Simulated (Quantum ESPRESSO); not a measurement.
# Monolayer T-PtSe2, strain +4 %: surface electronic structure, part 4 of 4

Aim: the bands that angle-resolved photoemission would see on monolayer T-PtSe2, strain +4 %, and the vacuum level. Spin–orbit coupling is left out of the bands unless a step names it.

Quantum ESPRESSO 7.5; DFT, PBEsol, plane waves, ultrasoft GBRV pseudopotentials, scalar-relativistic.

So far, gap on the k-mesh (eV): step 3 (relaxing the atoms) 1.40; step 4 (self-consistent run) 1.04.

**6. Bands by layer**

The bands are solved at chosen points on the fixed potential, and their plane-wave coefficients give each state's share by layer.

File bands.in:

```
&control
  calculation = 'bands'
  prefix = 'pes'
  outdir = './tmp'
  pseudo_dir = './pp'
  verbosity = 'high'
/
&system
  ibrav = 0
  nat = 3
  ntyp = 2
  ecutwfc = 40.0
  ecutrho = 200.0
  occupations = 'smearing'
  nbnd = 22
  smearing = 'fd'
  degauss = 0.00147
/
&electrons
  conv_thr = 1.8e-08
  mixing_beta = 0.3
  electron_maxstep = 120
  mixing_mode = 'local-TF'
  diago_full_acc = .true.
/
ATOMIC_SPECIES
Se 78.9710 se_pbesol_v1.uspp.F.UPF
Pt 195.0840 pt_pbesol_v1.4.uspp.F.UPF
CELL_PARAMETERS angstrom
 3.872960140 0.000000000 0.000000000
 -1.936480070 3.354080310 0.000000000
 0.000000000 0.000000000 17.531000570
ATOMIC_POSITIONS crystal
Se 0.333333330 0.666666670 0.567953400
Pt 0.000000000 0.000000000 0.500000000
Se 0.666666670 0.333333330 0.432046600
K_POINTS crystal
48
 0.33333333 0.33333333 0.00000000 1
 0.31666667 0.31666667 0.00000000 1
 0.30000000 0.30000000 0.00000000 1
 0.28333333 0.28333333 0.00000000 1
 0.26666667 0.26666667 0.00000000 1
 0.25000000 0.25000000 0.00000000 1
 ! [... 40 more points ...]
 0.36666667 0.26666667 0.00000000 1
 0.35000000 0.30000000 0.00000000 1
```

Run with:

```bash
OMP_NUM_THREADS=1 mpirun -n 4 pw.x -nk 4 -in bands.in > bands.out
```

Output:

```text
[banner, memory and clock lines left out]
Program PWSCF v.7.5 starts

          URL

     Atomic positions and unit cell read from directory:
     ./tmp/pes.save/

     Message from routine setup:
     using ibrav=0 with symmetry is DISCOURAGED, use correct ibrav instead

     G-vector sticks info

     bravais-lattice index     =            0
     lattice parameter (alat)  =       7.3188  a.u.
     unit-cell volume          =    1536.8086 (a.u.)^3
     number of atoms/cell      =            3
     number of atomic types    =            2
     number of electrons       =        28.00
     number of Kohn-Sham states=           22
     kinetic-energy cutoff     =      40.0000  Ry
     charge density cutoff     =     200.0000  Ry
     Exchange-correlation= SLA  PW   PSX  PSC
                           (   1   4  10   8   0   0   0)

     celldm(1)=   7.318834  celldm(2)=   0.000000  celldm(3)=   0.000000
     celldm(4)=   0.000000  celldm(5)=   0.000000  celldm(6)=   0.000000

     crystal axes: (cart. coord. in units of alat)
               a(1) = (   1.000000   0.000000   0.000000 )
               a(2) = (  -0.500000   0.866025   0.000000 )
               a(3) = (   0.000000   0.000000   4.526512 )

     reciprocal axes: (cart. coord. in units 2 pi/alat)
               b(1) = (  1.000000  0.577351 -0.000000 )
               b(2) = (  0.000000  1.154701  0.000000 )
               b(3) = (  0.000000 -0.000000  0.220921 )

     PseudoPot. # 1 for Se read from file:
     ./pp/se_pbesol_v1.uspp.F.UPF
     Pseudo is Ultrasoft + core correction, Zval =  6.0
     Generated by new atomic code, or converted to UPF format
     Using radial grid of  877 points,  6 beta functions with:
                l(1) =   0
                l(2) =   0
                l(3) =   1
                l(4) =   1
                l(5) =   2
                l(6) =   2
     Q(r) pseudized with  8 coefficients,  rinner =    1.300   1.300   1.300
                                                       1.300   1.300

     PseudoPot. # 2 for Pt read from file:
     ./pp/pt_pbesol_v1.4.uspp.F.UPF
     Pseudo is Ultrasoft + core correction, Zval = 16.0
     Generated by new atomic code, or converted to UPF format
     Using radial grid of  985 points,  6 beta functions with:
[...]
l(4) =   1
                l(5) =   2
                l(6) =   2
     Q(r) pseudized with  8 coefficients,  rinner =    1.300   1.300   1.300
                                                       1.300   1.300

     atomic species   valence    mass     pseudopotential
     Se                6.00    78.97100     Se( 1.00)
     Pt               16.00   195.08400     Pt( 1.00)

     12 Sym. Ops., with inversion, found

                                    s                        frac. trans.

      isym =  1     identity

 cryst.   s( 1) = (     1          0          0      )
                  (     0          1          0      )
                  (     0          0          1      )

 cart.    s( 1) = (  1.0000000 -0.0000000  0.0000000 )
                  (  0.0000000  1.0000000  0.0000000 )
                  (  0.0000000  0.0000000  1.0000000 )

      isym =  2     180 deg rotation - cart. axis [1,0,0]

 cryst.   s( 2) = (     1          0          0      )
                  (    -1         -1          0      )
                  (     0          0         -1      )

 cart.    s( 2) = (  1.0000000 -0.0000000  0.0000000 )
[...]
isym =  3     120 deg rotation - cryst. axis [0,0,1]

 cryst.   s( 3) = (     0          1          0      )
[...]
cart.    s( 3) = ( -0.5000000 -0.8660258  0.0000000 )
[...]
isym =  4     120 deg rotation - cryst. axis [0,0,-1]

 cryst.   s( 4) = (    -1         -1          0      )
[...]
cart.    s( 4) = ( -0.5000000  0.8660258  0.0000000 )
[...]
isym =  5     180 deg rotation - cryst. axis [0,1,0]

 cryst.   s( 5) = (    -1         -1          0      )
[...]
3        Se     tau(   3) = (  0.6666667  0.3333333  0.4320466  )

     number of k points=    48  Fermi-Dirac smearing, width (Ry)=  0.0015
                       cart. coord. in units 2pi/alat
        k(    1) = (   0.3333333   0.5773505   0.0000000), wk =   0.0416667
        k(    2) = (   0.3166667   0.5484830   0.0000000), wk =   0.0416667
        k(    3) = (   0.3000000   0.5196155   0.0000000), wk =   0.0416667
        k(    4) = (   0.2833333   0.4907480   0.0000000), wk =   0.0416667
        k(    5) = (   0.2666667   0.4618804   0.0000000), wk =   0.0416667
        k(    6) = (   0.2500000   0.4330129   0.0000000), wk =   0.0416667
[...]
cryst. coord.
[...]
k(   46) = (   0.3833333   0.2333333   0.0000000), wk =   0.0416667
        k(   47) = (   0.3666667   0.2666667   0.0000000), wk =   0.0416667
        k(   48) = (   0.3500000   0.3000000   0.0000000), wk =   0.0416667

     Dense  grid:    73565 G-vectors     FFT dimensions: (  36,  36, 150)

     Smooth grid:    52507 G-vectors     FFT dimensions: (  30,  30, 135)

     Dynamical RAM for                 wfc:       2.20 MB

     Dynamical RAM for     wfc (w. buffer):       2.20 MB

     Dynamical RAM for           str. fact:       2.25 MB

     Dynamical RAM for           local pot:       0.00 MB

     Dynamical RAM for          nlocal pot:       5.41 MB

     Dynamical RAM for                qrad:       2.27 MB

     Dynamical RAM for          rho,v,vnew:       7.82 MB

     Dynamical RAM for           G-vectors:       4.61 MB

     Dynamical RAM for          h,s,v(r/c):       0.09 MB

     Dynamical RAM for          <psi|beta>:       0.02 MB

     Dynamical RAM for                 psi:       4.41 MB

     Dynamical RAM for                hpsi:       4.41 MB

     Dynamical RAM for                spsi:       4.41 MB

     Dynamical RAM for      wfcinit/wfcrot:       4.42 MB

     Dynamical RAM for           addusdens:      53.60 MB

     The potential is recalculated from file :
     ./tmp/pes.save/charge-density

     negative rho (up, down):  1.694E-01 0.000E+00
     Starting wfcs are   20 randomized atomic wfcs +    2 random wfcs

     Band Structure Calculation
     Davidson diagonalization with overlap

     Computing kpt #:     1  of    12 on this pool

     Computing kpt #:     2  of    12 on this pool

     Computing kpt #:     3  of    12 on this pool

     Computing kpt #:     4  of    12 on this pool

     Computing kpt #:     5  of    12 on this pool

     Computing kpt #:     6  of    12 on this pool

[...]
Computing kpt #:    10  of    12 on this pool

     Computing kpt #:    11  of    12 on this pool

     Computing kpt #:    12  of    12 on this pool

     ethr =  6.43E-11,  avg # of iterations = 73.7

     End of band structure calculation

          k = 0.3333 0.5774 0.0000 (  6528 PWs)   bands (ev):

   -54.3517 -54.3517 -54.1274 -14.0047 -14.0047  -7.0063  -6.3726  -6.3726
    -4.9381  -4.9381  -4.1044  -3.4976  -2.6515  -2.6515   0.2299   0.2299
     4.6630   6.7009   6.7009   6.7626   6.9923   7.6266

          k = 0.3167 0.5485 0.0000 (  6528 PWs)   bands (ev):

   -54.3520 -54.3513 -54.1274 -14.0292 -13.9869  -7.0222  -6.3698  -6.3395
    -4.9432  -4.9412  -4.0989  -3.5039  -2.7345  -2.5563   0.1853   0.2852
     4.6400   6.4172   6.7328   6.9135   7.0683   7.4656

          k = 0.3000 0.5196 0.0000 (  6529 PWs)   bands (ev):

   -54.3523 -54.3509 -54.1275 -14.0706 -13.9665  -7.0451  -6.3643  -6.2681
    -4.9612  -4.9479  -4.0832  -3.5052  -2.8257  -2.4316   0.1485   0.3459
     4.5875   6.1013   6.6547   7.1063   7.1251   7.3055

          k = 0.2833 0.4907 0.0000 (  6533 PWs)   bands (ev):

[...]
4.5234   5.8106   6.4787   7.0761   7.1160   7.4114

          k = 0.2667 0.4619 0.0000 (  6541 PWs)   bands (ev):

[...]
4.4590   5.5561   6.2221   6.9466   7.0631   7.3643

          k = 0.2500 0.4330 0.0000 (  6545 PWs)   bands (ev):

[...]
4.4010   5.3410   5.9350   6.7549   6.9525   7.1123

[...]
k = 0.3833 0.4907 0.0000 (  6538 PWs)   bands (ev):

[...]
4.3381   6.2556   6.4347   6.7296   7.0444   7.6196

          k = 0.3667 0.5196 0.0000 (  6530 PWs)   bands (ev):

[...]
-4.9692  -4.9318  -4.0843  -3.5606  -2.7095  -2.5502   0.1908   0.3332
     4.5224   6.4434   6.4804   6.7521   7.2010   7.6435

          k = 0.3500 0.5485 0.0000 (  6520 PWs)   bands (ev):

   -54.3521 -54.3513 -54.1274 -14.0201 -13.9953  -7.0309  -6.3704  -6.3284
    -4.9487  -4.9345  -4.0991  -3.5118  -2.7031  -2.5873   0.1941   0.2802
     4.6310   6.5363   6.6714   6.7630   7.1597   7.5255

     XML data file, pseudopotentials, collected wavefunctions

                                        0.00s GPU  (     990 calls)
```

It took 43 s on 4 MPI ranks of Arm Neoverse V2, shared host.

A(k,E), total over k along the path and E. Zero: valence-band maximum.

Ten even steps from '_' (0.03 eV⁻¹) to '@' (4.23 eV⁻¹), each cell a mean:
```
__________________::--::::::----____::------------::________
______________________------..______________________________
____________________________________________________________
______________________......________________________________
________________..::==**++**==--------------------::________
----------::::------::______::::________..--------++**++==--
----------++==----..__________..--::::--::..__________::----
__________________________________....______________________
__________..::::..______________..::..______________________
______::----..::**%%@@%%%%%%@@@@**------..__________________
::----..__..++**--::::--++--::::--++**..::--::........::::..
++==----++**::______::--::----..____..**==..::--==**++++++++
----====::____..::--..______..::--......--****==--....::----
--------------::..____......______::------==##@@@@##**++==--
::..........__..--**************==--------==::..::==::..::::
****************--..__________..--======----==++**++********
____..............________________......::----::::::--::____
++**********++==------------------==++**++==----------==**++
----::--==++++**********************++==..____________..::--
..::::..____________..........__________::--::..::::----::..
____________________________________________........________
____________________________________________________________
```
Columns: k along the path (Å⁻¹) from 0 to 2.56; rows upwards: E (eV) from -7.25 to 4.92.

A(k,E), top over k along the path and E. Zero: valence-band maximum.

Ten even steps from '0' (0.00 eV⁻¹) to '9' (0.54 eV⁻¹), each cell a mean:
```
000000001563436611244444430000
000000000015662000000000000000
000000000000000000000000000000
000000000000100000000000000000
000000000234443222222233310000
344332232220001200001333356543
433334432100000121232100000234
000000000000000001100000000000
000001343100000023200000000000
000233226998779974442000000000
123101442124542123413431111221
433344100022222000032124566544
333210001100000110002332100123
100000000000000000111112111111
110000000000000000000100121111
444443220000000001222234444444
000000000000000001101221111100
222222333343334333322100001122
111122221111111112210000000001
000000000000000000001110011100
000000000000000000000000000000
000000000000000000000000000000
```
Columns: k along the path (Å⁻¹) from 0 to 2.56; rows upwards: E (eV) from -7.25 to 4.92.

A(k,E), middle over k along the path and E. Zero: valence-band maximum.

Values in eV⁻¹, 12 rows by 16 columns, each cell a mean:
```
0.01 0.01 0.01 0.02 0.03 0.13 0.22 0.17 0.07 0.08 0.23 0.24 0.25 0.20 0.02 0.01
0.01 0.01 0.01 0.01 0.02 0.03 0.07 0.05 0.02 0.02 0.02 0.03 0.03 0.02 0.01 0.01
0.07 0.11 0.07 0.06 0.22 0.47 0.57 0.55 0.31 0.25 0.25 0.31 0.47 0.44 0.16 0.07
0.58 0.54 0.57 0.55 0.36 0.13 0.03 0.05 0.27 0.34 0.40 0.36 0.20 0.23 0.50 0.58
0.04 0.04 0.09 0.22 0.22 0.09 0.05 0.06 0.16 0.23 0.07 0.03 0.02 0.03 0.03 0.04
0.33 0.38 0.29 0.57 0.68 0.66 0.61 0.62 0.67 0.69 0.36 0.24 0.10 0.11 0.26 0.29
0.75 0.69 0.73 0.31 0.20 0.23 0.19 0.22 0.24 0.18 0.68 0.75 0.61 0.63 0.62 0.78
0.61 0.71 0.74 0.56 0.38 0.81 1.05 0.98 0.56 0.52 0.68 1.14 1.58 1.39 0.90 0.62
1.11 0.92 0.72 0.73 0.78 0.37 0.19 0.24 0.58 0.71 0.69 0.57 0.69 0.88 1.04 1.11
0.69 0.77 0.98 1.12 0.82 0.58 0.52 0.54 0.68 0.94 0.88 0.71 0.49 0.46 0.64 0.69
0.38 0.37 0.29 0.28 0.66 0.94 1.01 0.98 0.82 0.49 0.42 0.37 0.29 0.33 0.37 0.38
0.02 0.02 0.02 0.02 0.03 0.03 0.04 0.03 0.03 0.02 0.02 0.05 0.11 0.08 0.04 0.03
```
Columns: k along the path (Å⁻¹) from 0 to 2.56; rows upwards: E (eV) from -7.25 to 4.92.

Peaks of A(k,E) at the labelled points: for each region the eleven nearest the zero at most, each over 6 % of that point's highest, and the highest may be left out; weight and spread sum the levels within three half widths or 0.3 eV, so near peaks share levels. Peaks of the spectral function, the first 40 of 73 rows:

```csv
point,weight on,E (eV),A (1/eV),weight near the peak,rms spread of levels (eV)
K,total,-5.61,3.363,1,0
K,total,-4.97,6.442,2,0
K,total,-3.55,6.457,2,0
K,total,-2.71,3.407,1,0
K,total,-2.11,3.389,1,0
K,total,-1.25,6.415,2,0
K,total,1.63,6.36,2,0
K,top,-5.61,0.153,0.045,0
K,top,-4.97,0.311,0.096,0
K,top,-3.55,0.599,0.187,0
K,top,-2.71,0.077,0.017,0
K,top,-2.11,0.383,0.116,0
K,top,-1.25,0.677,0.211,0
K,top,1.63,0.879,0.277,0
K,middle,-5.61,1.232,0.364,0
K,middle,-4.97,2.445,0.757,0
K,middle,-3.55,4.098,1.277,0
K,middle,-2.71,1.774,0.53,0
K,middle,-2.11,0.372,0.08,0
K,middle,-1.25,3.442,1.08,0
K,middle,1.63,2.208,0.694,0
Γ,total,-5.51,6.409,2,0
Γ,total,-4.89,3.376,1,0
Γ,total,-2.99,6.414,2,0
Γ,total,-1.15,3.457,1,0
Γ,total,-0.47,7.357,3,0.076
Γ,total,2.65,6.38,2,0
Γ,total,4.21,3.315,1,0
Γ,total,4.97,3.738,2,0.147
Γ,top,-5.49,0.12,0.033,0
Γ,top,-4.89,0.507,0.158,0
Γ,top,-1.15,0.408,0.116,0
Γ,top,-0.61,0.868,0.39,0.08
Γ,top,-0.49,0.764,0.39,0.08
Γ,top,2.65,0.608,0.19,0
Γ,top,4.21,0.838,0.257,0
Γ,top,4.97,0.687,0.244,0.12
Γ,middle,-5.51,3.903,1.223,0
Γ,middle,-4.89,1.514,0.44,0
Γ,middle,-2.99,4.232,1.324,0
```

States with weight above 0.08 nearest the zero at K of the zone, within the window kept, -6.2 to 5.0 eV (levels that the program groups as degenerate share a row):

```csv
E (eV),"weight, total","weight, top","weight, middle"
-5.62,1.00,0.04,0.36
-4.98,2.00,0.10,0.76
-3.55,2.00,0.19,1.28
-2.71,1.00,0.02,0.53
-2.11,1.00,0.12,0.08
-1.26,2.00,0.21,1.08
1.62,2.00,0.28,0.69
```

States with weight above 0.08 nearest the zero at Γ of the zone, within the window kept, -6.2 to 5.0 eV (levels that the program groups as degenerate share a row):

```csv
E (eV),"weight, total","weight, top","weight, middle"
-5.50,2.00,0.03,1.22
-4.89,1.00,0.16,0.44
-2.99,2.00,0.01,1.32
-1.16,1.00,0.12,0.24
-0.63,1.00,0.22,0.32
-0.47,2.00,0.17,0.27
2.64,2.00,0.19,0.67
4.20,1.00,0.26,0.18
4.97,1.00,0.19,0.17
```

States with weight above 0.08 nearest the zero at M of the zone, within the window kept, -6.2 to 5.0 eV (levels that the program groups as degenerate share a row):

```csv
E (eV),"weight, total","weight, top","weight, middle"
-3.87,1.00,0.09,0.50
-3.80,1.00,0.13,0.22
-2.65,1.00,0.00,0.83
-2.58,1.00,0.01,0.69
-2.48,1.00,0.06,0.25
-2.06,1.00,0.08,0.47
-1.25,1.00,0.21,0.22
1.94,1.00,0.13,0.47
2.52,1.00,0.11,0.26
4.57,1.00,0.17,0.28
```

**7. Outcome**

```json
{
  "ionisation potential": "5.58 eV",
  "electron affinity (Kohn–Sham)": "4.57 eV"
}
```

In words: The valence top of monolayer T-PtSe2, strain +4 % lies 5.58 eV below the vacuum and the lowest empty level 4.57 eV. The gap on the path is indirect, from a point between K and Γ to a point between Γ and M. The strain counts from the parent's lattice, not from this functional's own. Where the k-mesh misses a band edge that the path finds, ionisation potential and affinity are moved to the path's edges (step: bands potential). Spin–orbit coupling is left out, which matters for the heavy atoms here. The affinity uses the Kohn–Sham gap, which is too small, so the true affinity is lower and the true ionisation potential usually higher.

[Logs are printed without paths, hosts, clocks, repeated set-up lines and the standing remarks that a program may print on its own settings, such as how far it seeks lower states.]

[Hosts, paths, dates, database ids (printed as entryN), source tags and the programs' standing remarks are cut or masked in the printed files.]

[Maps of the electrostatic potential energy from the unnamed code leave out the sawtooth potential of an applied field or a dipole correction, so their vacuum need not be flat; work functions include it.]
